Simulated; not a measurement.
# Pulling apart: apex to apex contact, between Ag (111) faces with pyramids, part 2 of 2

When does the contact break, and what does it conduct before?

The experiment to be reproduced. At 4.2 K the conductance histogram of silver contacts is dominated by one sharp peak at 1 G0 (Thijssen et al., Phys. Rev. Lett. (2006), arXiv:cond-mat/0509376).

DFT PBE, plane waves, PAW; relaxation of a junction, electrodes held but for their tips (the session's first sound run).

So far, conductance of the junction (G₀): step 3 (the open system, displacement -1 Å) 1.02; step 5 (displacement -0.7 Å) 1.01; step 7 (displacement -0.4 Å) 0.989.

## Step 8: Relaxing the junction, displacement -0.1 Å

This step: DFT PBE, plane waves, PAW; relaxation of a junction, electrodes held but for their tips.

The electrodes are moved to a displacement of -0.1 Å, starting from the last relaxed geometry, with the added length put in thirds behind each tip atom and into one gap between the tips; the free atoms then relax.

The cell differs from the one that the last finished run ended in (c 23.470 → 23.770 Å).

input.yaml reads:

```yaml
crystal:
  lattice:
    - [8.8034794258, 0.0, 0.0]
    - [4.4017397129, 7.6240368244, 0.0]
    - [0.0, 0.0, 23.7696358756]
  atoms:
    - { symbol: Ag, position: [0.722222222, 0.722222222, 0.0] }
    - { symbol: Ag, position: [0.722222222, 0.055555556, 0.0] }
    - { symbol: Ag, position: [0.722222222, 0.388888889, 0.0] }
    - { symbol: Ag, position: [0.055555556, 0.722222222, 0.0] }
    - { symbol: Ag, position: [0.055555556, 0.055555556, 0.0] }
    - { symbol: Ag, position: [0.055555556, 0.388888889, 0.0] }
    - { symbol: Ag, position: [0.388888889, 0.722222222, 0.0] }
    - { symbol: Ag, position: [0.388888889, 0.055555556, 0.0] }
[... 50 atom lines left out ...]
    - { symbol: Ag, position: [0.944444444, 0.277777778, 0.899198977] }
    - { symbol: Ag, position: [0.277777778, 0.611111111, 0.899198977] }
    - { symbol: Ag, position: [0.277777778, 0.944444444, 0.899198977] }
    - { symbol: Ag, position: [0.277777778, 0.277777778, 0.899198977] }
kpoints:
  mp_grid: { grid: [2, 2, 1] }
scf:
  occupations: { method: fermi_dirac, width: 0.1 }
hamiltonian:
  xc: pbe
relax:
  constraints:
    - { sites: [0, 1, 2, 3, 4, 5, 6, 7, 8, 9, 10, 11, 12, 13, 14, 15, 16, 17, 18, 19, 20, 21, 22, 23, 24, 25, 26, 35, 36, 37, 38, 39, 40, 41, 42, 43, 44, 45, 46, 47, 48, 49, 50, 51, 52, 53, 54, 55, 56, 57, 58, 59, 60, 61] }
  f_tol: 0.06
  max_steps: 35
basis:
  ecutwfc: "350 eV"
```

On the command line:

```sh
> dft run input.yaml --threads 8 --pin off --max-ram 20480MiB --backend cpu --events-out ev --progress --plain --runs-dir out
```

The job ended after 39 s (8 threads of AMD EPYC 7R43, shared host; peak memory 6.1 GiB; 4.9 min of CPU time).

The steps of the relaxation:

| step | energy less that of the first step (eV) | largest force component (eV/Å) |
| --- | --- | --- |
| 1 | 0.0000 | 0.1436 |
| 2 | -0.0185 | 0.0321 |

The run keeps the 12 symmetry operations that it works with, so distortions that break them were not tested.

The atoms that moved most (Å):

| atom | dx | dy | dz | length |
| --- | --- | --- | --- | --- |
| Ag34 | 0.021 | -0.012 | -0.034 | 0.042 |
| Ag33 | -0.021 | -0.012 | -0.034 | 0.042 |
| Ag35 | 0.000 | 0.024 | -0.034 | 0.042 |
| Ag28 | 0.021 | 0.012 | 0.034 | 0.042 |
| Ag30 | 0.000 | -0.024 | 0.034 | 0.042 |
| Ag29 | -0.021 | 0.012 | 0.034 | 0.042 |
| Ag31 | 0.000 | 0.000 | 0.012 | 0.012 |
| Ag32 | 0.000 | 0.000 | -0.012 | 0.012 |

The largest force component on a free atom ends at 0.032 eV/Å, under the limit of 0.06. 

## Step 9: Transmission between the leads, displacement -0.1 Å

This step: DFT PBE, plane waves, PAW; transmission of a junction between electrodes.

input.yaml reads:

```yaml
crystal:
  lattice:
    - [8.8034794258, 0.0, 0.0]
    - [4.4017397129, 7.6240368244, 0.0]
    - [0.0, 0.0, 23.7696358756]
  atoms:
    - { symbol: Ag, position: [0.722222222, 0.722222222, -2.0e-10] }
    - { symbol: Ag, position: [0.722222222, 0.055555556, -2.0e-10] }
    - { symbol: Ag, position: [0.722222222, 0.388888889, -2.0e-10] }
    - { symbol: Ag, position: [0.055555556, 0.722222222, -2.0e-10] }
    - { symbol: Ag, position: [0.0555555557, 0.0555555557, -2.0e-10] }
    - { symbol: Ag, position: [0.0555555557, 0.3888888887, -2.0e-10] }
    - { symbol: Ag, position: [0.388888889, 0.722222222, -2.0e-10] }
    - { symbol: Ag, position: [0.3888888887, 0.0555555557, -2.0e-10] }
[... 50 atom lines left out ...]
    - { symbol: Ag, position: [0.944444444, 0.277777778, 0.8991989768] }
    - { symbol: Ag, position: [0.277777778, 0.611111111, 0.8991989768] }
    - { symbol: Ag, position: [0.277777778, 0.944444444, 0.8991989768] }
    - { symbol: Ag, position: [0.277777778, 0.277777778, 0.8991989768] }
kpoints:
  mp_grid: { grid: [4, 4, 1] }
scf:
  occupations: { method: fermi_dirac, width: 0.1 }
hamiltonian:
  xc: pbe
output:
  transmission:
    leads: [[53, 0]]
    e_range: [-0.28, 0.28]
    de: 0.035
    kmesh: [4, 4]
  write_potential: true
  write_density: true
  volumetric_format: npy
```

Run time: 13 min. Hardware: 8 threads; peak memory 15 GiB; 89 min of CPU time.

Table of transmission, one spin by energy, zero at the Fermi level:

| energy (eV) | transmission, one spin |
| --- | --- |
| -0.280 | 0.947 |
| -0.245 | 0.934 |
| -0.210 | 0.936 |
| -0.175 | 0.939 |
| -0.140 | 0.941 |
| -0.105 | 0.951 |
| -0.070 | 0.991 |
| -0.035 | 0.990 |
| 0.000 | 0.968 |
| 0.035 | 0.958 |
| 0.070 | 0.952 |
| 0.105 | 0.947 |
| 0.140 | 0.940 |
| 0.175 | 0.906 |
| 0.210 | 0.911 |
| 0.245 | 0.855 |
| 0.280 | 0.942 |

The conductance is 0.970 G₀. The conductance is 0.98 times that of the last run that gave one. The lead's Hamiltonian steps by 24.0 meV, which the program lets pass, though it counts in the error estimate. The largest term of the program's error estimate is 17 %, from the k-mesh.

## Step 10: Relaxing the junction, displacement 0.3 Å

This step: DFT PBE, plane waves, PAW; relaxation of a junction, electrodes held but for their tips.

The electrodes are moved to a displacement of 0.3 Å, starting from the last relaxed geometry, with the added length put in thirds behind each tip atom and into one gap between the tips; the free atoms then relax.

The cell differs from the one that the last finished run ended in (c 23.770 → 24.170 Å).

input.yaml reads:

```yaml
crystal:
  lattice:
    - [8.8034794258, 0.0, 0.0]
    - [4.4017397129, 7.6240368244, 0.0]
    - [0.0, 0.0, 24.1696358756]
  atoms:
    - { symbol: Ag, position: [0.722222222, 0.722222222, 0.0] }
    - { symbol: Ag, position: [0.722222222, 0.055555556, 0.0] }
    - { symbol: Ag, position: [0.722222222, 0.388888889, 0.0] }
    - { symbol: Ag, position: [0.055555556, 0.722222222, 0.0] }
    - { symbol: Ag, position: [0.055555556, 0.055555556, 0.0] }
    - { symbol: Ag, position: [0.055555556, 0.388888889, 0.0] }
    - { symbol: Ag, position: [0.388888889, 0.722222222, 0.0] }
    - { symbol: Ag, position: [0.388888889, 0.055555556, 0.0] }
[... 50 atom lines left out ...]
    - { symbol: Ag, position: [0.944444444, 0.277777778, 0.900867203] }
    - { symbol: Ag, position: [0.277777778, 0.611111111, 0.900867203] }
    - { symbol: Ag, position: [0.277777778, 0.944444444, 0.900867203] }
    - { symbol: Ag, position: [0.277777778, 0.277777778, 0.900867203] }
kpoints:
  mp_grid: { grid: [2, 2, 1] }
scf:
  occupations: { method: fermi_dirac, width: 0.1 }
hamiltonian:
  xc: pbe
relax:
  constraints:
    - { sites: [0, 1, 2, 3, 4, 5, 6, 7, 8, 9, 10, 11, 12, 13, 14, 15, 16, 17, 18, 19, 20, 21, 22, 23, 24, 25, 26, 35, 36, 37, 38, 39, 40, 41, 42, 43, 44, 45, 46, 47, 48, 49, 50, 51, 52, 53, 54, 55, 56, 57, 58, 59, 60, 61] }
  f_tol: 0.06
  max_steps: 35
basis:
  ecutwfc: "350 eV"
```

Elapsed: 39 s, on 8 threads; peak memory 6.2 GiB; 4.9 min of CPU time.

The largest force component on a free atom ends at 0.030 eV/Å, under the limit of 0.06. 

## Step 11: Transmission, displacement 0.3 Å

This step: DFT PBE, plane waves, PAW; transmission of a junction between electrodes.

input.yaml reads:

```yaml
crystal:
  lattice:
    - [8.8034794258, 0.0, 0.0]
    - [4.4017397129, 7.6240368244, 0.0]
    - [0.0, 0.0, 24.1696358756]
  atoms:
    - { symbol: Ag, position: [0.722222222, 0.722222222, -2.0e-10] }
    - { symbol: Ag, position: [0.722222222, 0.055555556, -2.0e-10] }
    - { symbol: Ag, position: [0.722222222, 0.388888889, -2.0e-10] }
    - { symbol: Ag, position: [0.055555556, 0.722222222, -2.0e-10] }
    - { symbol: Ag, position: [0.0555555557, 0.0555555557, -2.0e-10] }
    - { symbol: Ag, position: [0.0555555557, 0.3888888887, -2.0e-10] }
    - { symbol: Ag, position: [0.388888889, 0.722222222, -2.0e-10] }
    - { symbol: Ag, position: [0.3888888887, 0.0555555557, -2.0e-10] }
[... 50 atom lines left out ...]
    - { symbol: Ag, position: [0.944444444, 0.277777778, 0.9008672028] }
    - { symbol: Ag, position: [0.277777778, 0.611111111, 0.9008672028] }
    - { symbol: Ag, position: [0.277777778, 0.944444444, 0.9008672028] }
    - { symbol: Ag, position: [0.277777778, 0.277777778, 0.9008672028] }
kpoints:
  mp_grid: { grid: [4, 4, 1] }
scf:
  occupations: { method: fermi_dirac, width: 0.1 }
hamiltonian:
  xc: pbe
output:
  transmission:
    leads: [[53, 0]]
    e_range: [-0.28, 0.28]
    de: 0.035
    kmesh: [4, 4]
  write_potential: true
  write_density: true
  volumetric_format: npy
```

Wall time 14 min (8 threads); peak memory 15 GiB; 1.5 h of CPU time.

Table of transmission, one spin by energy, zero at the Fermi level:

| energy (eV) | transmission, one spin |
| --- | --- |
| -0.280 | 0.939 |
| -0.245 | 0.927 |
| -0.210 | 0.929 |
| -0.175 | 0.933 |
| -0.140 | 0.936 |
| -0.105 | 0.953 |
| -0.070 | 0.992 |
| -0.035 | 0.957 |
| 0.000 | 0.948 |
| 0.035 | 0.944 |
| 0.070 | 0.941 |
| 0.105 | 0.939 |
| 0.140 | 0.935 |
| 0.175 | 0.909 |
| 0.210 | 0.917 |
| 0.245 | 0.876 |
| 0.280 | 0.962 |

The conductance is 0.952 G₀. The conductance is 0.98 times that of the last run that gave one. The lead's Hamiltonian steps by 24.2 meV, which the program lets pass, though it counts in the error estimate. The largest term of the program's error estimate is 27 %, from the k-mesh.

## Step 12: Relaxing the junction, displacement 0.7 Å

This step: DFT PBE, plane waves, PAW; relaxation of a junction, electrodes held but for their tips.

The electrodes are moved to a displacement of 0.7 Å, starting from the last relaxed geometry, with the added length put in thirds behind each tip atom and into one gap between the tips; the free atoms then relax.

The cell differs from the one that the last finished run ended in (c 24.170 → 24.570 Å).

input.yaml reads:

```yaml
crystal:
  lattice:
    - [8.8034794258, 0.0, 0.0]
    - [4.4017397129, 7.6240368244, 0.0]
    - [0.0, 0.0, 24.5696358756]
  atoms:
    - { symbol: Ag, position: [0.722222222, 0.722222222, 0.0] }
    - { symbol: Ag, position: [0.722222222, 0.055555556, 0.0] }
    - { symbol: Ag, position: [0.722222222, 0.388888889, 0.0] }
    - { symbol: Ag, position: [0.055555556, 0.722222222, 0.0] }
    - { symbol: Ag, position: [0.055555556, 0.055555556, 0.0] }
    - { symbol: Ag, position: [0.055555556, 0.388888889, 0.0] }
    - { symbol: Ag, position: [0.388888889, 0.722222222, 0.0] }
    - { symbol: Ag, position: [0.388888889, 0.055555556, 0.0] }
[... 50 atom lines left out ...]
    - { symbol: Ag, position: [0.944444444, 0.277777778, 0.90248111] }
    - { symbol: Ag, position: [0.277777778, 0.611111111, 0.90248111] }
    - { symbol: Ag, position: [0.277777778, 0.944444444, 0.90248111] }
    - { symbol: Ag, position: [0.277777778, 0.277777778, 0.90248111] }
kpoints:
  mp_grid: { grid: [2, 2, 1] }
scf:
  occupations: { method: fermi_dirac, width: 0.1 }
hamiltonian:
  xc: pbe
relax:
  constraints:
    - { sites: [0, 1, 2, 3, 4, 5, 6, 7, 8, 9, 10, 11, 12, 13, 14, 15, 16, 17, 18, 19, 20, 21, 22, 23, 24, 25, 26, 35, 36, 37, 38, 39, 40, 41, 42, 43, 44, 45, 46, 47, 48, 49, 50, 51, 52, 53, 54, 55, 56, 57, 58, 59, 60, 61] }
  f_tol: 0.06
  max_steps: 35
basis:
  ecutwfc: "350 eV"
```

Wall time 69 s (8 threads); peak memory 6.2 GiB.

The largest force component on a free atom ends at 0.047 eV/Å, under the limit of 0.06. 

## Step 13: Comparing the runs

Times are for 8 threads of AMD EPYC 7R43, shared host. The runs compared:

| no. | displacement (Å) | energy at zero smearing less the lowest (eV) | time | memory (GiB) |
| --- | --- | --- | --- | --- |
| 1 | -1 | 0.3225 | 1.7 min | 5.8 |
| 2 | -0.7 | 0.09970 | 63 s | 5.9 |
| 3 | -0.4 | 0 | 60 s | 6.0 |
| 4 | -0.1 | 0.008141 | 39 s | 6.1 |
| 5 | 0.3 | 0.1354 | 39 s | 6.2 |
| 6 | 0.7 | 0.3765 | 69 s | 6.2 |

## Step 14: The open system, displacement 0.7 Å

This step: DFT PBE, plane waves, PAW; transmission of a junction between electrodes.

input.yaml reads:

```yaml
crystal:
  lattice:
    - [8.8034794258, 0.0, 0.0]
    - [4.4017397129, 7.6240368244, 0.0]
    - [0.0, 0.0, 24.5696358756]
  atoms:
    - { symbol: Ag, position: [0.722222222, 0.722222222, 0.0] }
    - { symbol: Ag, position: [0.722222222, 0.055555556, 0.0] }
    - { symbol: Ag, position: [0.722222222, 0.388888889, 0.0] }
    - { symbol: Ag, position: [0.055555556, 0.722222222, 0.0] }
    - { symbol: Ag, position: [0.0555555557, 0.0555555557, 0.0] }
    - { symbol: Ag, position: [0.0555555557, 0.3888888887, 0.0] }
    - { symbol: Ag, position: [0.388888889, 0.722222222, 0.0] }
    - { symbol: Ag, position: [0.3888888887, 0.0555555557, 0.0] }
[... 50 atom lines left out ...]
    - { symbol: Ag, position: [0.944444444, 0.277777778, 0.90248111] }
    - { symbol: Ag, position: [0.277777778, 0.611111111, 0.90248111] }
    - { symbol: Ag, position: [0.277777778, 0.944444444, 0.90248111] }
    - { symbol: Ag, position: [0.277777778, 0.277777778, 0.90248111] }
kpoints:
  mp_grid: { grid: [4, 4, 1] }
scf:
  occupations: { method: fermi_dirac, width: 0.1 }
hamiltonian:
  xc: pbe
output:
  transmission:
    leads: [[53, 0]]
    e_range: [-0.28, 0.28]
    de: 0.035
    kmesh: [4, 4]
  write_potential: true
  write_density: true
  volumetric_format: npy
```

The job ended after 20 min (8 threads; peak memory 15 GiB).

The transmission, one spin by energy, zero at the Fermi level:

| energy (eV) | transmission, one spin |
| --- | --- |
| -0.280 | 0.915 |
| -0.245 | 0.904 |
| -0.210 | 0.909 |
| -0.175 | 0.915 |
| -0.140 | 0.924 |
| -0.105 | 0.982 |
| -0.070 | 0.942 |
| -0.035 | 0.935 |
| 0.000 | 0.934 |
| 0.035 | 0.935 |
| 0.070 | 0.936 |
| 0.105 | 0.936 |
| 0.140 | 0.936 |
| 0.175 | 0.925 |
| 0.210 | 0.931 |
| 0.245 | 0.912 |
| 0.280 | 0.885 |

The conductance is 0.936 G₀. The conductance is 0.98 times that of the last run that gave one. The lead's Hamiltonian steps by 24.3 meV, which the program lets pass, though it counts in the error estimate. The largest term of the program's error estimate is 36 %, from the k-mesh.

## Step 15: The series together

Times are for 8 threads of AMD EPYC 7R43, shared host. Results by setting:

| no. | displacement (Å) | conductance at 300 K (G₀) | time | memory (GiB) |
| --- | --- | --- | --- | --- |
| 1 | -1 | 1.020 | 15 min | 14 |
| 2 | -0.7 | 1.006 | 14 min | 14 |
| 3 | -0.4 | 0.9893 | 14 min | 14 |
| 4 | -0.1 | 0.9699 | 13 min | 15 |
| 5 | 0.3 | 0.9516 | 14 min | 15 |
| 6 | 0.7 | 0.9360 | 20 min | 15 |

The runs together. Table of transmission by energy, zero at the Fermi level:

| energy (eV) | -1 | -0.7 | -0.4 | -0.1 | 0.3 | 0.7 |
| --- | --- | --- | --- | --- | --- | --- |
| -0.280 | 0.972 | 0.961 | 0.953 | 0.947 | 0.939 | 0.915 |
| -0.245 | 0.958 | 0.947 | 0.940 | 0.934 | 0.927 | 0.904 |
| -0.210 | 0.962 | 0.950 | 0.942 | 0.936 | 0.929 | 0.909 |
| -0.175 | 0.967 | 0.954 | 0.945 | 0.939 | 0.933 | 0.915 |
| -0.140 | 0.972 | 0.957 | 0.947 | 0.941 | 0.936 | 0.924 |
| -0.105 | 0.979 | 0.963 | 0.954 | 0.951 | 0.953 | 0.982 |
| -0.070 | 0.989 | 0.977 | 0.975 | 0.991 | 0.992 | 0.942 |
| -0.035 | 1.01 | 1.00 | 1.01 | 0.990 | 0.957 | 0.935 |
| 0.000 | 1.03 | 1.02 | 0.997 | 0.968 | 0.948 | 0.934 |
| 0.035 | 1.04 | 1.01 | 0.980 | 0.958 | 0.944 | 0.935 |
| 0.070 | 1.04 | 0.999 | 0.969 | 0.952 | 0.941 | 0.936 |
| 0.105 | 1.03 | 0.986 | 0.960 | 0.947 | 0.939 | 0.936 |
| 0.140 | 1.01 | 0.973 | 0.950 | 0.940 | 0.935 | 0.936 |
| 0.175 | 0.924 | 0.938 | 0.912 | 0.906 | 0.909 | 0.925 |
| 0.210 | 0.959 | 0.926 | 0.912 | 0.911 | 0.917 | 0.931 |
| 0.245 | 0.881 | 0.853 | 0.845 | 0.855 | 0.876 | 0.912 |
| 0.280 | 0.835 | 0.842 | 0.883 | 0.942 | 0.962 | 0.885 |

## Step 16: What came out

| Quantity | Value |
| --- | --- |
| conductance at -1.0 Å | 1.02 G₀ |
| conductance at -0.7 Å | 1.01 G₀ |
| conductance at -0.4 Å | 0.989 G₀ |
| conductance at -0.1 Å | 0.970 G₀ |
| conductance at 0.3 Å | 0.952 G₀ |
| conductance at 0.7 Å | 0.936 G₀ |
| largest mean force between two steps, from the relaxed energies | 0.97 nN |
| conductance of the contact, histogram peak, measured | 1 G₀ (Thijssen et al., Phys. Rev. Lett. (2006), arXiv:cond-mat/0509376) |

The computed conductance ahead of the peak force of 0.95 G₀ stands against 1 G₀ measured, 0.95 times the nearest measured value. One ideal geometry is set against a histogram over many junctions. Along the trace the conductance goes from 1.02 G₀ to 0.936 G₀. The mean force, from the relaxations' energies at zero smearing, peaks at 0.97 nN between 0.3 and 0.7 Å, and it has not fallen to half of that by the last step, so the contact still bears load. Only 8 atoms are free, and every relaxation keeps 12 symmetry operations or more, which bars some slips and sideways moves. On the relaxations' thin mesh such forces are good to some tenths of a nN. Each step is relaxed from the one before without thermal motion; a real trace also samples thermal rearrangements. Transport is coherent and elastic here: the atoms are frozen, so scattering by vibrations plays no part. One term of the program's error estimate for a conductance, of a junction or of the perfect wire, reaches 36 % in this session.

[Logs are printed without paths, hosts, clocks, repeated set-up lines and the standing remarks that a program may print on its own settings, such as how far it seeks lower states.]

[Hosts, paths, dates, database ids (printed as entryN), source tags and the programs' standing remarks are cut or masked in the printed files.]
